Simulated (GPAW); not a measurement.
# NaYS2 (R-3m): G0W0 on several meshes in GPAW

How does the mesh move the gap of NaYS2 (R-3m)?

Calculated with GPAW 26.7.0; LDA and many-body steps on it, plane waves.

This is a report of a sequence of runs, with most program output left out.

## 1. Set-up

It takes space group R-3m (No. 166, trigonal). The conventional cell has a = 3.960 Å, b = 3.960 Å, c = 19.867 Å, α = 90.00°, β = 90.00°, γ = 120.00°. Nearest to Na lie 6 S at 2.91 Å. Nearest to Y lie 6 S at 2.74 Å. Nearest to S lie 3 Y at 2.74 Å and 3 Na at 2.91 Å. Farther neighbours and most contacts between anions are not listed.

As a file:

```cif
data_structure
_symmetry_space_group_name_H-M 'R-3m:H'
_symmetry_Int_Tables_number 166
_cell_length_a 3.9604
_cell_length_b 3.9604
_cell_length_c 19.8670
_cell_angle_alpha 90.000
_cell_angle_beta 90.000
_cell_angle_gamma 120.000
_cell_volume 269.86
loop_
_atom_site_label
_atom_site_type_symbol
_atom_site_symmetry_multiplicity
_atom_site_Wyckoff_symbol
_atom_site_fract_x
_atom_site_fract_y
_atom_site_fract_z
_atom_site_occupancy
Na1 Na 3 a 0.00000 0.00000 0.00000 1
Y1 Y 3 b 0.66667 0.33333 0.83333 1
S1 S 6 c 0.33333 0.66667 0.90927 1
```

The cell and positions come from the Crystallography Open Database and are kept as given unless a step says otherwise.

## 2. Empty states on the mesh, 4×4×4 mesh, 214 bands

This step: GPAW 26.7.0; DFT, LDA, plane waves, PAW.

The sums over transitions need many empty states on a uniform mesh; this step solves for them.

Contents of run.py:

```python
import json
import numpy as np
from gpaw.mpi import world
from gpaw import GPAW

calc = GPAW('gs.gpw').fixed_density(kpts={'size': (4, 4, 4), 'gamma': True},
    parallel={'domain': 1, 'band': 1},
    txt='nscf.txt')
calc.diagonalize_full_hamiltonian(nbands=214)
calc.write('full.gpw', mode='all')
res = {}
kpts = calc.get_ibz_k_points()
res['kpts'] = kpts
res['eigenvalues'] = [calc.get_eigenvalues(kpt=k) for k in range(len(kpts))]
res['n_electrons'] = calc.get_number_of_electrons()

if world.rank == 0:
    with open('result.json', 'w') as f:
        json.dump(res, f, default=lambda x: x.tolist())
```

The run is started by

```console
$ mpirun -n 4 gpaw python run.py
```

Wall time 42 s (4 MPI ranks of Arm Neoverse V2, shared host); peak memory 2.1 GiB.

This step gave:

- gap: 2.109 eV
- k of the valence top: 0, 0, 0
- k of the conduction bottom: 0.5, 0.5, 0
- least direct gap: 2.931 eV
- k points computed: 13
- lowest point of the top converged band, above the valence top: 89.0631 eV

On this mesh the gap is 2.109 eV.

## 3. 4×4×4

G0W0 replaces the xc potential by the self-energy, built once from these orbitals. Only a window of levels is corrected, while the sums run over the empty bands that the input names.

This step: G0W0 on LDA, plane waves, PAW.

Contents of run.py:

```python
import json
import numpy as np
from gpaw.mpi import world
from gpaw.response.g0w0 import G0W0

gw = G0W0('full.gpw',
    filename='gw',
    kpts=[0, 10],
    bands=(13, 17),
    ecut=60,
    nbands=94,
    integrate_gamma='WS',
    ppa=True)
gw.calculate()
res = {mode: {k: v for k, v in r.items() if k != 'sigma_eskwn'}
       for mode, r in gw.all_results.items()}

if world.rank == 0:
    with open('result.json', 'w') as f:
        json.dump(res, f, default=lambda x: x.tolist())
```

The run is started by

```console
$ mpirun -n 4 gpaw python run.py
```

Elapsed: 1.9 min, on 4 MPI ranks; peak memory 2.1 GiB; 7.7 min of CPU time.

Numbers from this step:

- G0W0 gap on the points computed: 3.554 eV
- least direct G0W0 gap on the computed points: 4.507 eV
- Z at the valence top: 0.7869
- Z at the conduction bottom: 0.8158
- starting gap on the mesh: 2.109 eV
- k of the valence top: 0, 0, 0
- k of the conduction bottom: 0.5, 0.5, 0

The gap on the mesh goes from 2.11 eV to 3.55 eV, a correction of +1.44 eV.

## 4. Empty states on the mesh, 2×2×2 mesh, 104 bands

This step: DFT, LDA, plane waves, PAW.

Contents of run.py:

```python
import json
import numpy as np
from gpaw.mpi import world
from gpaw import GPAW

calc = GPAW('gs.gpw').fixed_density(kpts={'size': (2, 2, 2), 'gamma': True},
    nbands=121,
    convergence={'bands': 104},
    txt='nscf.txt')
calc.write('full.gpw', mode='all')
res = {}
kpts = calc.get_ibz_k_points()
res['kpts'] = kpts
res['eigenvalues'] = [calc.get_eigenvalues(kpt=k) for k in range(len(kpts))]
res['n_electrons'] = calc.get_number_of_electrons()

if world.rank == 0:
    with open('result.json', 'w') as f:
        json.dump(res, f, default=lambda x: x.tolist())
```

The run is started by

```console
$ mpirun -n 4 gpaw python run.py
```

Wall time 14 s (4 MPI ranks); peak memory 0.96 GiB.

This step gave:

```yaml
gap: 2.109 eV
k_of_the_valence_top: 0, 0, 0
k_of_the_conduction_bottom: 0.5, 0.5, 0
least_direct_gap: 2.931 eV
k_points_computed: 4
lowest_point_of_the_top_converged_band_above_the_valence_top: 47.87 eV
```

On this mesh the gap is 2.109 eV.

## 5. 2×2×2

This step: G0W0 on LDA, plane waves, PAW.

Contents of run.py:

```python
import json
import numpy as np
from gpaw.mpi import world
from gpaw.response.g0w0 import G0W0

gw = G0W0('full.gpw',
    filename='gw',
    kpts=[0, 2],
    bands=(13, 17),
    ecut=60,
    nbands=94,
    integrate_gamma='WS',
    ppa=True)
gw.calculate()
res = {mode: {k: v for k, v in r.items() if k != 'sigma_eskwn'}
       for mode, r in gw.all_results.items()}

if world.rank == 0:
    with open('result.json', 'w') as f:
        json.dump(res, f, default=lambda x: x.tolist())
```

The run is started by

```console
$ mpirun -n 4 gpaw python run.py
```

The job ended after 11 s (4 MPI ranks; peak memory 1.4 GiB; 42 s of CPU time).

This step gave:

```
G0W0 gap on the points computed              : 3.653 eV
least direct G0W0 gap on the computed points : 4.570 eV
Z at the valence top                         : 0.7849
Z at the conduction bottom                   : 0.8133
starting gap on the mesh                     : 2.109 eV
k of the valence top                         : 0, 0, 0
k of the conduction bottom                   : 0.5, 0.5, 0
```

Against G0W0 in GPAW (4×4×4 mesh, 94 bands, screening to 60 eV, Godby-Needs plasmon pole), the gap moves by +0.100 eV.

## 6. The runs together

Times are wall times on 4 MPI ranks of Arm Neoverse V2, shared host, good to a factor of about two.

| run | mesh | bands | screening cutoff (eV) | DFT gap (eV) | gap on the mesh (eV) | direct (eV) | time |
| --- | --- | --- | --- | --- | --- | --- | --- |
| 4×4×4 | 4×4×4 | 94 | 60 | 2.109 | 3.554 | 4.507 | 1.9 min |
| 2×2×2 | 2×2×2 | 94 | 60 | 2.109 | 3.653 | 4.570 | 11 s |

## 7. Outcome

```yaml
4x4x4: 3.554 eV
2x2x2: 3.653 eV
known_limits: not at the basis limit; no spin-orbit coupling; coarse k mesh
```

2×2×2: +0.100 eV against 4×4×4. Bands and cutoff are finite, so the gap is not at the basis limit. The miss can reach some tenths of an eV and take either sign; the mesh is an error of its own. These stock PAW sets were not made for GW. In the G0W0 runs levels were corrected at 2 k points alone, so a gap called «on the mesh» is the least over those, and an edge elsewhere would be missed. The many-body steps are scalar-relativistic: spin-orbit coupling is not in them.

[Paths, hosts, dates, memory and timing lines, banners, echoed tables and standing remarks are left out of the program output.]

[Logs are printed without paths, hosts, clocks, repeated set-up lines and the standing remarks that a program may print on its own settings, such as how far it seeks lower states.]

[Runs of the session that timed out or met a known fault of the program may be left out.]

[Hosts, paths, dates, database ids (printed as entryN), source tags and the programs' standing remarks are cut or masked in the printed files.]
